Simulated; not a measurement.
# Li_i (8-fold void) (−1) in a 81-atom cell of Li2O (Fm-3m)

Aim: the structure, spin and electronic states of Li_i (8-fold void) in Li2O (Fm-3m) with charge −1. The model is a cell of 81 host atoms with 1 Li put in.

Program: an electronic-structure code. Level of theory: plane-wave PAW DFT, PBEsol; relaxation and single points of a defect supercell at fixed charge in a uniform background. Results are calculated unless marked as measured.

## 1. Set-up

The cell holds 82 atoms: 55 Li and 27 O. Cell: a = 9.712 Å, b = 9.712 Å, c = 9.712 Å, α = 60.0°, β = 60.0°, γ = 60.0°. It derives from Li2O (space group Fm-3m). Nearest the centre at fractional (0.167, 0.833, 0.833): Li82 at 0.00 Å, Li16 at 1.98 Å, Li53 at 1.98 Å, Li22 at 1.98 Å, Li26 at 1.98 Å, Li20 at 1.98 Å, Li79 at 1.98 Å, Li8 at 1.98 Å. The cell carries charge −1.

Known beforehand: the electronic dielectric constant, 2.94, and the static one, 7.44, from a response run on this crystal (DFPT, PBEsol) at that run's own cell.

The cell's shortest repeat is 9.7 Å.

## 2. Relaxation, PBEsol

Each atom starts 0.05 Å or so off its site in a random direction: a symmetric start keeps its symmetry, and would miss off-centre moves and Jahn–Teller distortions. Forces are taken at one point at (¼, ¼, ¼). The cell holds 1 electron more than the neutral one, with a uniform background that keeps it neutral on the whole.

A first try with fixed occupations did not converge (60 cycles in all, 19 s). This run has a Fermi–Dirac width of 0.01 eV.

File qm1.relax_smeared/input.yaml:

```yaml
crystal:
  lattice:
    - [0.0, 6.86718926, 6.86718926]
    - [6.86718926, 0.0, 6.86718926]
    - [6.86718926, 6.86718926, 0.0]
  atoms:
    - { symbol: Li, position: [0.25, 0.25, 0.25] }
    - { symbol: Li, position: [0.08333333, 0.08333333, 0.08333333] }
    - { symbol: O, position: [0.0, 0.0, 0.0] }
    - { symbol: Li, position: [0.25, 0.25, 0.58333333] }
    - { symbol: Li, position: [0.08333333, 0.08333333, 0.41666667] }
    - { symbol: O, position: [0.0, 0.0, 0.33333333] }
    - { symbol: Li, position: [0.25, 0.25, 0.91666667] }
    - { symbol: Li, position: [0.08333333, 0.08333333, 0.75] }
    - { symbol: O, position: [0.0, 0.0, 0.66666667] }
    - { symbol: Li, position: [0.25, 0.58333333, 0.25] }
    - { symbol: Li, position: [0.08333333, 0.41666667, 0.08333333] }
    - { symbol: O, position: [0.0, 0.33333333, 0.0] }
    - { symbol: Li, position: [0.25, 0.58333333, 0.58333333] }
    - { symbol: Li, position: [0.08333333, 0.41666667, 0.41666667] }
    - { symbol: O, position: [0.0, 0.33333333, 0.33333333] }
    - { symbol: Li, position: [0.25, 0.58333333, 0.91666667] }
    - { symbol: Li, position: [0.08333333, 0.41666667, 0.75] }
    - { symbol: O, position: [0.0, 0.33333333, 0.66666667] }
    - { symbol: Li, position: [0.25, 0.91666667, 0.25] }
    - { symbol: Li, position: [0.08333333, 0.75, 0.08333333] }
    - { symbol: O, position: [0.0, 0.66666667, 0.0] }
    - { symbol: Li, position: [0.25, 0.91666667, 0.58333333] }
    - { symbol: Li, position: [0.08333333, 0.75, 0.41666667] }
    - { symbol: O, position: [0.0, 0.66666667, 0.33333333] }
    - { symbol: Li, position: [0.25, 0.91666667, 0.91666667] }
    - { symbol: Li, position: [0.08333333, 0.75, 0.75] }
    - { symbol: O, position: [0.0, 0.66666667, 0.66666667] }
    - { symbol: Li, position: [0.58333333, 0.25, 0.25] }
    - { symbol: Li, position: [0.41666667, 0.08333333, 0.08333333] }
    - { symbol: O, position: [0.33333333, 0.0, 0.0] }
    - { symbol: Li, position: [0.58333333, 0.25, 0.58333333] }
    - { symbol: Li, position: [0.41666667, 0.08333333, 0.41666667] }
    - { symbol: O, position: [0.33333333, 0.0, 0.33333333] }
    - { symbol: Li, position: [0.58333333, 0.25, 0.91666667] }
    - { symbol: Li, position: [0.41666667, 0.08333333, 0.75] }
    - { symbol: O, position: [0.33333333, 0.0, 0.66666667] }
    - { symbol: Li, position: [0.58333333, 0.58333333, 0.25] }
    - { symbol: Li, position: [0.41666667, 0.41666667, 0.08333333] }
    - { symbol: O, position: [0.33333333, 0.33333333, 0.0] }
    - { symbol: Li, position: [0.58333333, 0.58333333, 0.58333333] }
    - { symbol: Li, position: [0.41666667, 0.41666667, 0.41666667] }
    - { symbol: O, position: [0.33333333, 0.33333333, 0.33333333] }
    - { symbol: Li, position: [0.58333333, 0.58333333, 0.91666667] }
    - { symbol: Li, position: [0.41666667, 0.41666667, 0.75] }
    - { symbol: O, position: [0.33333333, 0.33333333, 0.66666667] }
    - { symbol: Li, position: [0.58333333, 0.91666667, 0.25] }
    - { symbol: Li, position: [0.41666667, 0.75, 0.08333333] }
    - { symbol: O, position: [0.33333333, 0.66666667, 0.0] }
    - { symbol: Li, position: [0.58333333, 0.91666667, 0.58333333] }
    - { symbol: Li, position: [0.41666667, 0.75, 0.41666667] }
    - { symbol: O, position: [0.33333333, 0.66666667, 0.33333333] }
    - { symbol: Li, position: [0.58333333, 0.91666667, 0.91666667] }
    - { symbol: Li, position: [0.41666667, 0.75, 0.75] }
    - { symbol: O, position: [0.33333333, 0.66666667, 0.66666667] }
    - { symbol: Li, position: [0.91666667, 0.25, 0.25] }
    - { symbol: Li, position: [0.75, 0.08333333, 0.08333333] }
    - { symbol: O, position: [0.66666667, 0.0, 0.0] }
    - { symbol: Li, position: [0.91666667, 0.25, 0.58333333] }
    - { symbol: Li, position: [0.75, 0.08333333, 0.41666667] }
    - { symbol: O, position: [0.66666667, 0.0, 0.33333333] }
    - { symbol: Li, position: [0.91666667, 0.25, 0.91666667] }
    - { symbol: Li, position: [0.75, 0.08333333, 0.75] }
    - { symbol: O, position: [0.66666667, 0.0, 0.66666667] }
    - { symbol: Li, position: [0.91666667, 0.58333333, 0.25] }
    - { symbol: Li, position: [0.75, 0.41666667, 0.08333333] }
    - { symbol: O, position: [0.66666667, 0.33333333, 0.0] }
    - { symbol: Li, position: [0.91666667, 0.58333333, 0.58333333] }
    - { symbol: Li, position: [0.75, 0.41666667, 0.41666667] }
    - { symbol: O, position: [0.66666667, 0.33333333, 0.33333333] }
    - { symbol: Li, position: [0.91666667, 0.58333333, 0.91666667] }
    - { symbol: Li, position: [0.75, 0.41666667, 0.75] }
    - { symbol: O, position: [0.66666667, 0.33333333, 0.66666667] }
    - { symbol: Li, position: [0.91666667, 0.91666667, 0.25] }
    - { symbol: Li, position: [0.75, 0.75, 0.08333333] }
    - { symbol: O, position: [0.66666667, 0.66666667, 0.0] }
    - { symbol: Li, position: [0.91666667, 0.91666667, 0.58333333] }
    - { symbol: Li, position: [0.75, 0.75, 0.41666667] }
    - { symbol: O, position: [0.66666667, 0.66666667, 0.33333333] }
    - { symbol: Li, position: [0.91666667, 0.91666667, 0.91666667] }
    - { symbol: Li, position: [0.75, 0.75, 0.75] }
    - { symbol: O, position: [0.66666667, 0.66666667, 0.66666667] }
    - { symbol: Li, position: [0.166667, 0.833333, 0.833333] }
  host:
    repeats: [3, 3, 3]
    atoms:
      - { symbol: Li, position: [0.75, 0.75, 0.75] }
      - { symbol: Li, position: [0.25, 0.25, 0.25] }
      - { symbol: O, position: [0.0, 0.0, 0.0] }
total_charge: -1
basis:
  ecutwfc: 420
  xc_grid: 2
hamiltonian:
  xc: pbesol
  pseudopotentials: { kind: paw, paw: { folder: soft_1 }, xc_functional: pbe }
kpoints:
  mp_grid: { grid: [1, 1, 1], shift: [0.25, 0.25, 0.25] }
scf:
  occupations: { method: fermi_dirac, width: 0.01 }
  max_iter: 60
output:
  forces: true
  charged_corrections:
    epsilon: 2.94
    static_epsilon: 7.44
    defect_position: [0.166667, 0.833333, 0.833333]
relax:
  f_tol: 0.02
  max_steps: 80
  random_displacement: { amplitude: 0.05, seed: 909 }
checkpoint:
  write: "../qm1.relax_smeared.run"
  compress: false
  write_wavefunctions: true
  write_every: 100000
```

On the command line:

```console
> dft run input.yaml --threads 4 --pin off --max-ram 7536MiB --backend cpu --events-out ev --progress --plain --runs-dir out
```

Numbers of over 12 decimals in the logs are rounded to 6 here.

The log of the run:

```text
[... repeated set-up lines and file paths are left out, and long positions are rounded to six places ...]
Engine: dft, aarch64-unknown-linux-gnu
Pseudopotentials: kind: paw
Pseudopotential: Li, paw, valence charge 3, recommended cutoff 420 eV (normal), soft_1/Li.paw
Pseudopotential: O, paw, valence charge 6, recommended cutoff 420 eV (normal), soft_1/O.paw
Functional definition: PBEsol
  exchange = pbesol_x
  correlation = pbesol_c
Crystal: 82 atoms, lattice volume = 647.690 Å³
Basis set: ecut = 420 eV, 12627 PW (Γ), exchange–correlation on 144×144×144 points (8 copies of the dense FFT grid, shifted against one another)
Bands: 246, of which v1, the nominal top of the filled ones, is band 164 counted from 1 (163 counted from 0)
Symmetry: 1 space group operations
k-points: 1
Non-local potential: Li, projectors of the file, l = 0: 3, l = 1: 2, l = 2: 1
Non-local potential: O, projectors of the file, l = 0: 2, l = 1: 2, l = 2: 1
PAW form: soft (Blöchl's): semilocal exchange-correlation on the pseudo side does not see the compensation charge
PAW frozen core: O, regenerated for the run's functional, and the local potential with it (the file was generated under x = pbe(κ = 0.804, μ = 0.219515), c = pbe(β = 0.066725))
PAW one-centre angular grid: Li, 110 points (default); XC on 64 Gauss nodes
PAW one-centre angular grid: O, 110 points (default); XC on 64 Gauss nodes
Initial density: superposition of atomic densities (chi_scale 0.1, normalization cell, long waves kept (reshape's long-wave potential 0.18 eV rms))
Initial wavefunctions: pseudopotential atomic-orbital guess
Functional: x = pbesol(κ = 0.804, μ = 0.123457), c = pbesol(β = 0.046)
SCF iter   1: F=—  HF=-26375.141262 eV  |F-HF|=—  |Δ(HF+E_count)|=         —  Δρ=5.29e-2  dr2=1.56e1  ethr=3.10e-3  ⟨swp⟩=5.0  Hψ=957  notcnv=0  defer=55
preconditioner: auto → Resta (q_TF=auto, 2.436 Å⁻¹)  ε∞=3.1  [insulator: Δε(μ)=0.283 eV  Ē_g=14.941 eV  σ=0.010 eV  W_gap=1.00  n_scr=168 (ndim 8)  ℏωp=21.5 eV  f_vac=0.000  D(μ)=0.00/eV (n_scr^D=0)  ε∞_Penn≈3.1]
SCF iter   2: F=—  HF=-26374.427390 eV  |F-HF|=—  |Δ(HF+E_count)|=   7.14e-1  Δρ=2.68e-2  dr2=4.41e0  ethr=3.10e-3  ⟨swp⟩=2.0  Hψ=292  notcnv=0  defer=73
SCF iter   3: F=—  HF=-26375.096582 eV  |F-HF|=—  |Δ(HF+E_count)|=   6.69e-1  Δρ=6.25e-3  dr2=3.94e-1  ethr=1.34e-3  ⟨swp⟩=3.0  Hψ=261  notcnv=0  defer=73
SCF iter   4: F=—  HF=-26375.110332 eV  |F-HF|=—  |Δ(HF+E_count)|=   1.37e-2  Δρ=3.29e-3  dr2=2.67e-1  ethr=1.20e-4  ⟨swp⟩=2.0  Hψ=290  notcnv=0  defer=73
SCF iter   5: F=—  HF=-26375.092933 eV  |F-HF|=—  |Δ(HF+E_count)|=   1.74e-2  Δρ=1.50e-3  dr2=4.54e-2  ethr=8.13e-5  ⟨swp⟩=3.0  Hψ=184  notcnv=0  defer=73
SCF iter   6: F=—  HF=-26375.092377 eV  |F-HF|=—  |Δ(HF+E_count)|=   5.56e-4  Δρ=6.86e-4  dr2=7.68e-3  ethr=1.39e-5  ⟨swp⟩=3.0  Hψ=184  notcnv=0  defer=73
SCF iter   7: F=—  HF=-26375.093212 eV  |F-HF|=—  |Δ(HF+E_count)|=   8.35e-4  Δρ=4.31e-4  dr2=3.63e-3  ethr=2.34e-6  ⟨swp⟩=1.0  Hψ=246  notcnv=0  defer=73
SCF iter   8: F=—  HF=-26375.093003 eV  |F-HF|=—  |Δ(HF+E_count)|=   2.09e-4  Δρ=1.30e-4  dr2=3.18e-4  ethr=1.11e-6  ⟨swp⟩=2.0  Hψ=175  notcnv=0  defer=73
SCF iter   9: F=—  HF=-26375.092977 eV  |F-HF|=—  |Δ(HF+E_count)|=   2.58e-5  Δρ=5.45e-5  dr2=7.99e-5  ethr=9.69e-8  ⟨swp⟩=2.0  Hψ=254  notcnv=0  defer=73
SCF iter  10: F=-26375.092961 eV  HF=-26375.092967 eV  |F-HF|=5.37e-6  |Δ(HF+E_count)|=   1.01e-5  Δρ=1.95e-5  dr2=8.00e-6  ethr=3.05e-9  ⟨swp⟩=2.0  Hψ=589  notcnv=0
SCF 1 converged in 10 iterations: F = -26375.092961 eV  dr2 = 8.00e-6
  greatest PAW one-centre occupation: 1.000 electrons in one spin orbital (limit 2), on the Li atom at site 24 (counted from 0), in its partial waves of l = 0
relax step   1: F+E_penalty+E_count = -26375.09296138 eV  Δ(F+E_penalty+E_count) = +0.000e0 eV  max|allowed force component| = 1.932e0 eV/Å  Δτ_max = 0.0000 Å  (10 SCF iters, dr2 threshold 1.00e-5 eV, accepted)
[... the SCF cycles and remarks between the steps are left out from here to the last step ...]
relax step   2: F+E_penalty+E_count = -26376.69473134 eV  Δ(F+E_penalty+E_count) = -1.602e0 eV  max|allowed force component| = 1.010e0 eV/Å  Δτ_max = 0.0863 Å  (6 SCF iters, dr2 threshold 1.00e-4 eV, accepted)
relax step   3: F+E_penalty+E_count = -26377.18800213 eV  Δ(F+E_penalty+E_count) = -4.933e-1 eV  max|allowed force component| = 3.612e-1 eV/Å  Δτ_max = 0.1199 Å  (6 SCF iters, dr2 threshold 6.37e-5 eV, accepted)
relax step   4: F+E_penalty+E_count = -26377.32894872 eV  Δ(F+E_penalty+E_count) = -1.409e-1 eV  max|allowed force component| = 1.766e-1 eV/Å  Δτ_max = 0.0696 Å  (7 SCF iters, dr2 threshold 1.67e-5 eV, accepted)
relax step   5: F+E_penalty+E_count = -26377.35876941 eV  Δ(F+E_penalty+E_count) = -2.982e-2 eV  max|allowed force component| = 1.513e-1 eV/Å  Δτ_max = 0.0355 Å  (6 SCF iters, dr2 threshold 3.99e-6 eV, accepted)
relax step   6: F+E_penalty+E_count = -26377.35604003 eV  Δ(F+E_penalty+E_count) = +2.729e-3 eV  max|allowed force component| = 1.641e-1 eV/Å  Δτ_max = 0.0334 Å  (6 SCF iters, dr2 threshold 5.47e-6 eV, rejected (line search))
relax step   7: F+E_penalty+E_count = -26377.38145719 eV  Δ(F+E_penalty+E_count) = -2.269e-2 eV  max|allowed force component| = 1.592e-2 eV/Å  Δτ_max = 0.0163 Å  (7 SCF iters, accepted)
relax step   8: F+E_penalty+E_count = -26377.38201146 eV  Δ(F+E_penalty+E_count) = -5.543e-4 eV  max|allowed force component| = 1.047e-2 eV/Å  Δτ_max = 0.0025 Å  (6 SCF iters, accepted)
relax step   9: F+E_penalty+E_count = -26377.38316752 eV  Δ(F+E_penalty+E_count) = -1.156e-3 eV  max|allowed force component| = 1.783e-2 eV/Å  Δτ_max = 0.0065 Å  (7 SCF iters, accepted)
relax step  10: F+E_penalty+E_count = -26377.38345368 eV  Δ(F+E_penalty+E_count) = -2.862e-4 eV  max|allowed force component| = 6.948e-2 eV/Å  Δτ_max = 0.0199 Å  (8 SCF iters, accepted)
relax step  11: F+E_penalty+E_count = -26377.38647520 eV  Δ(F+E_penalty+E_count) = -3.022e-3 eV  max|allowed force component| = 3.336e-2 eV/Å  Δτ_max = 0.0086 Å  (6 SCF iters, dr2 threshold 4.83e-6 eV, accepted)
relax step  12: F+E_penalty+E_count = -26377.39081058 eV  Δ(F+E_penalty+E_count) = -4.335e-3 eV  max|allowed force component| = 4.125e-2 eV/Å  Δτ_max = 0.0088 Å  (7 SCF iters, accepted)
relax step  13: F+E_penalty+E_count = -26377.39510689 eV  Δ(F+E_penalty+E_count) = -4.296e-3 eV  max|allowed force component| = 4.366e-2 eV/Å  Δτ_max = 0.0098 Å  (7 SCF iters, accepted)
relax step  14: F+E_penalty+E_count = -26377.37592906 eV  Δ(F+E_penalty+E_count) = +1.918e-2 eV  max|allowed force component| = 1.481e-1 eV/Å  Δτ_max = 0.0328 Å  (6 SCF iters, dr2 threshold 1.91e-6 eV, rejected (line search))
relax step  15: F+E_penalty+E_count = -26377.39825409 eV  Δ(F+E_penalty+E_count) = -3.147e-3 eV  max|allowed force component| = 3.612e-2 eV/Å  Δτ_max = 0.0164 Å  (8 SCF iters, accepted)
relax step  16: F+E_penalty+E_count = -26377.39953925 eV  Δ(F+E_penalty+E_count) = -1.285e-3 eV  max|allowed force component| = 9.764e-3 eV/Å  Δτ_max = 0.0062 Å  (6 SCF iters, dr2 threshold 8.93e-7 eV, accepted)
iter 1 solved again at ethr=5.22e-12 eV; its pass at ethr=3.10e-3 eV (dr2=1.71e-8 eV) is discarded
SCF iter   1: F=—  HF=-26377.399821 eV  |F-HF|=—  |Δ(HF+E_count)|=         —  Δρ=1.81e-6  dr2=1.83e-8  ethr=5.22e-12  ⟨swp⟩=2.0  Hψ=845  notcnv=0  defer=66
SCF iter   2: F=—  HF=-26377.399539 eV  |F-HF|=—  |Δ(HF+E_count)|=   2.82e-4  Δρ=1.12e-6  dr2=6.82e-9  ethr=5.22e-12  ⟨swp⟩=1.0  Hψ=589  notcnv=0
iter 3 did not close the SCF: its close was put off for the readings that it lacked (scf_convergence_deferred on its scf_iter line)
SCF iter   3: F=-26377.399539 eV  HF=-26377.399539 eV  |F-HF|=1.20e-10  |Δ(HF+E_count)|=  2.91e-11  Δρ=5.47e-7  dr2=2.01e-9  ethr=2.08e-12  ⟨swp⟩=3.0  Hψ=279  notcnv=0  defer=66
iter 4 did not close the SCF: its close was put off for the readings that it lacked (scf_convergence_deferred on its scf_iter line)
SCF iter   4: F=-26377.399539 eV  HF=-26377.399539 eV  |F-HF|=1.06e-10  |Δ(HF+E_count)|=  4.11e-10  Δρ=2.11e-7  dr2=2.16e-10  ethr=1.00e-12  ⟨swp⟩=2.0  Hψ=256  notcnv=0  defer=66
iter 5 did not close the SCF: its close was put off for the readings that it lacked (scf_convergence_deferred on its scf_iter line)
SCF iter   5: F=-26377.399539 eV  HF=-26377.399539 eV  |F-HF|=7.28e-12  |Δ(HF+E_count)|=  1.82e-11  Δρ=9.98e-8  dr2=3.99e-11  ethr=1.00e-12  ⟨swp⟩=1.0  Hψ=174  notcnv=0  defer=66
iter 6 did not close the SCF: its close was put off for the readings that it lacked (scf_convergence_deferred on its scf_iter line)
SCF iter   6: F=-26377.399539 eV  HF=-26377.399539 eV  |F-HF|=1.09e-11  |Δ(HF+E_count)|=  7.28e-12  Δρ=2.80e-8  dr2=3.97e-12  ethr=1.00e-12  ⟨swp⟩=1.0  Hψ=174  notcnv=0  defer=66
SCF iter   7: F=-26377.399539 eV  HF=-26377.399539 eV  |F-HF|=7.28e-12  |Δ(HF+E_count)|=  7.28e-12  Δρ=1.25e-8  dr2=7.63e-13  ethr=1.00e-12  ⟨swp⟩=1.0  Hψ=424  notcnv=0
SCF 17 converged in 7 iterations: F = -26377.399539 eV  dr2 = 7.63e-13
relax step  17: F+E_penalty+E_count = -26377.39953926 eV  Δ(F+E_penalty+E_count) = -4.136e-9 eV  max|allowed force component| = 9.759e-3 eV/Å  Δτ_max = 0.0000 Å  (7 SCF iters, accepted)
NSCF: frozen V_eff on 1 k-points
the band table was solved once a step of the walk had ended and its energy, with any forces and stress, was formed, with the checks that follow a solve (1051 applications of the Hamiltonian). They found nothing against the state; [...]
SCF converged after 7 iterations
Free energy (F): -26377.399539 eV
Harris-Foulkes:  -26377.399539 eV  (|F-HF|=7.28e-12)
Internal energy: -26377.399259 eV  (E = F + TS)
E sigma→0 (E₀):  -26377.399399 eV
Entropy (-TS):   -0.000280 eV (-0.003 meV/atom)
Fermi energy:    8.403476 eV
--- Per-component energies (eV) ---
  E_band       = -4662.007259
  E_kinetic    = 5566.437783
  E_local      = -15524.619539  (includes V_loc(G=0)·N_el)
  E_nonlocal   = 371.714418
  E_hartree    = 5090.107100
  E_xc         = -2463.241764
  E_vxc        = -3171.857430  (∫ρ·V_xc dr)
  E_paw        = -5488.231221  (= ΣΔE_a)
  E_vpaw       = -2083.933690  (= ΣTr[D̂ρ^β])
  E_aug_tail   = 0.037050  (compensation charges beyond the density's cutoff)
  E_ewald      = -13930.555859
  E_core_change = 0.952774  (= ΣΔE_core)
  E_smearing   = -0.000280  (= −TS)
  E_closure    = 0.000000  (closes the sum)
  E_deformation_potential = -18.008256  (in the stress; not in F)
  Σ components = -26377.399539   (vs F -26377.399539, Δ=0.00e0)
--- Forces (eV/Å), atoms counted from 1 ---
  atom   1  Li    -0.00089608    -0.00263593    -0.00371910
  atom   2  Li    -0.00161958     0.00293661     0.00155953
  [... 5 atoms left out ...]
  atom   8  Li     0.00035706     0.00647923     0.00706282
  [... 7 atoms left out ...]
  atom  16  Li    -0.00317814    -0.00747653    -0.00388331
  [... 3 atoms left out ...]
  atom  20  Li     0.00645807     0.00272736    -0.00006700
  [... 1 atom left out ...]
  atom  22  Li    -0.00110875    -0.00554203    -0.00034946
  [... 2 atoms left out ...]
  atom  25  Li     0.00281577    -0.00072190     0.00785128
  atom  26  Li    -0.00056654    -0.00148283    -0.00651523
  [... 26 atoms left out ...]
  atom  53  Li     0.00301714     0.00466004     0.00400165
  atom  54  O     -0.00288950     0.00309242     0.00898530
  [... 24 atoms left out ...]
  atom  79  Li    -0.00129262    -0.00655073    -0.00788448
  [... 2 atoms left out ...]
  atom  82  Li    -0.00920474     0.00690215    -0.00182355
  max |Σ_I F_I| component: 1.21e-7 eV/Å
--- Charged-cell corrections in eV (Makov–Payne, q = -1.000 e, ε = 7.440) ---
  F (periodic)     = -26377.399539  (uncorrected; the corrections below are reported, never added to it)
  E_corr1          = +0.323047  (monopole, q²α_M/2εL)
  F Makov-Payne    = -26377.076492  (F + E_corr1; no measured alignment; for a localised charge, not one spread in a band: unchecked)
  no potential alignment in this run, which stands beside a crystal: run the host's input off dft write-host-input, and read the two finished runs by dft place-levels (neither reads a slab, a wire or a sheet, whose cell leaves a vacuum)
--- Band table (eV) ---
  k-point 0: bands = ["-40.7782", "-39.2707", "-39.2421", "-39.2391", [... 238 left out ...] "16.1453", "16.1525", "16.2478", "16.2623"]
--- Relaxed structure (17 steps of the walk, 15 accepted, 0 SCFs on fresh bases) ---
  F+E_penalty+E_count = -26377.39953926 eV   max|allowed force component| = 9.759e-3 eV/Å
  atoms:
    - { symbol: Li, position: [0.248889, 0.248754, 0.253289] }
    - { symbol: Li, position: [0.082890, 0.085890, 0.084021] }
    [... 5 atoms left out ...]
    - { symbol: Li, position: [0.079531, 0.102241, 0.741117] }
    [... 7 atoms left out ...]
    - { symbol: Li, position: [0.259423, 0.565221, 0.920921] }
    [... 3 atoms left out ...]
    - { symbol: Li, position: [0.073600, 0.746684, 0.102599] }
    [... 1 atom left out ...]
    - { symbol: Li, position: [0.253290, 0.926371, 0.565657] }
    [... 2 atoms left out ...]
    - { symbol: Li, position: [0.255719, 0.922607, 0.923527] }
    - { symbol: Li, position: [0.077374, 0.744304, 0.744877] }
    [... 26 atoms left out ...]
    - { symbol: Li, position: [0.434796, 0.740523, 0.747497] }
    - { symbol: O, position: [0.324684, 0.676974, 0.671824] }
    [... 24 atoms left out ...]
    - { symbol: Li, position: [0.897930, 0.920283, 0.927154] }
    [... 2 atoms left out ...]
    - { symbol: Li, position: [0.165990, 0.834269, 0.834082] }
```

It took 98 s on 4 threads of Arm Neoverse V2, shared host; peak memory 1.2 GiB.

(Continued in part 2 of 2.)

[Logs are printed without paths, hosts, clocks, repeated set-up lines and the standing remarks that a program may print on its own settings, such as how far it seeks lower states.]

[Hosts, paths, dates, database ids (printed as entryN), source tags and the programs' standing remarks are cut or masked in the printed files.]

[A defect's name tells the site on which it was built; relaxed atoms can leave that site.]

[For some hosts the program warned that the k-mesh of the response run may be too coarse for force constants and the static dielectric constant; such warnings are not shown here.]
